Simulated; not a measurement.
## InAs (F-43m): pressure against volume, fitted and tested on a withheld row

The database entry behind the starting cell differs from later determinations by our own check (about 0.4 % short), so it need not match the best structure at ambient conditions.

System: InAs (F-43m), 1 As and 1 In in the cell. From the study “Phonons of InAs (F-43m) against volume”.

Method: DFT LDA, scalar-relativistic, plane waves, PAW; PAW set soft_1. Settings shared by all rows: cutoff 420 eV, 12×12×12 k-mesh, Gaussian occupations. The PAW files were made for PBE; the program adapts parts of them to the functional of the run, but their partial waves stay those of PBE, an approximation that was not tested in this session. Only the zone centre was solved, so an instability at another wavevector cannot show here. The k mesh is shifted off Γ, so the gap on the mesh misses a band edge that lies there. The shift also lowers the symmetry that the program can use, which splits degenerate modes slightly; labels are left out.

Each row is one cell with its response, relaxed at fixed volume as far as symmetry leaves anything free; energies are extrapolated to zero smearing, and E0 is that at rest; shape and atoms are relaxed in each cell where symmetry leaves them free; all runs use 12×12×12 k points and Gaussian smearing of 0.015 eV.

Results; the value marked ? is withheld:

| volume (Å³/atom) | pressure (GPa) |
| --- | --- |
| 24.612 | 8.12 |
| 25.159 | 6.10 |
| 25.706 | 4.30 |
| 26.253 | 2.70 |
| 26.8 | 1.27 |
| 27.073 | 0.62 |
| 27.347 | 0.00 |
| 27.894 | -1.13 |
| 28.441 | -2.14 |
| 28.988 | ? |

Q: Choose a law, fit it, and give the withheld pressure (volume = 28.988 Å³/atom).

**Law.** The bulk modulus is B = −dP/d ln V, and it changes with volume, so the pressure is fitted as a parabola in u = ln(V/27.073). In symbols, P = c0 + c1 u + c2 u², with pressure in GPa.

**Fit.** Least squares on 9 rows gives c0 = 0.6077, c1 = -63.3047 and c2 = 160.838.

| volume (Å³/atom) | u | computed | fit | computed − fit |
| --- | --- | --- | --- | --- |
| 24.612 | -0.095303 | 8.12 | 8.102 | 0.018 |
| 25.159 | -0.073321 | 6.10 | 6.114 | -0.014 |
| 25.706 | -0.051812 | 4.30 | 4.319 | -0.019 |
| 26.253 | -0.030757 | 2.70 | 2.707 | -0.007 |
| 26.8 | -0.010135 | 1.27 | 1.266 | 0.004 |
| 27.073 | 0 | 0.62 | 0.608 | 0.012 |
| 27.347 | 0.01007 | 0.00 | -0.013 | 0.013 |
| 27.894 | 0.029875 | -1.13 | -1.140 | 0.010 |
| 28.441 | 0.049295 | -2.14 | -2.122 | -0.018 |

At V = 27.073, where u = 0, the slope gives B = −dP/d ln V = 63.3 GPa. The fit crosses zero pressure at u = 0.00985, V = 27.34 Å³/atom.

**Prediction.** At volume = 28.988 Å³/atom, u = 0.068345, so the law predicts -2.968 GPa. The computed value is -3.04 GPa, 0.072 below the prediction (2.4 % of it). The row lies beyond the fitted rows, so this is an extrapolation. The miss is 5.2 times the rms residual of the fit, 0.014.

Measured cost of this study's runs, whether or not they are used above (LDA, InAs, 2 atoms, k-mesh 12×12×12, cutoff 420 eV), all on 4 threads of AMD EPYC 7B13 (Zen 3), shared host:

| run | runs | wall time |
| --- | --- | --- |
| cell relaxation | 11 | 5.5 to 9.9 s each |
| DFPT phonons | 10 | 26 to 29 s each |

[Hosts, paths, dates, database ids (printed as entryN), source tags and the programs' standing remarks are cut or masked in the printed files.]
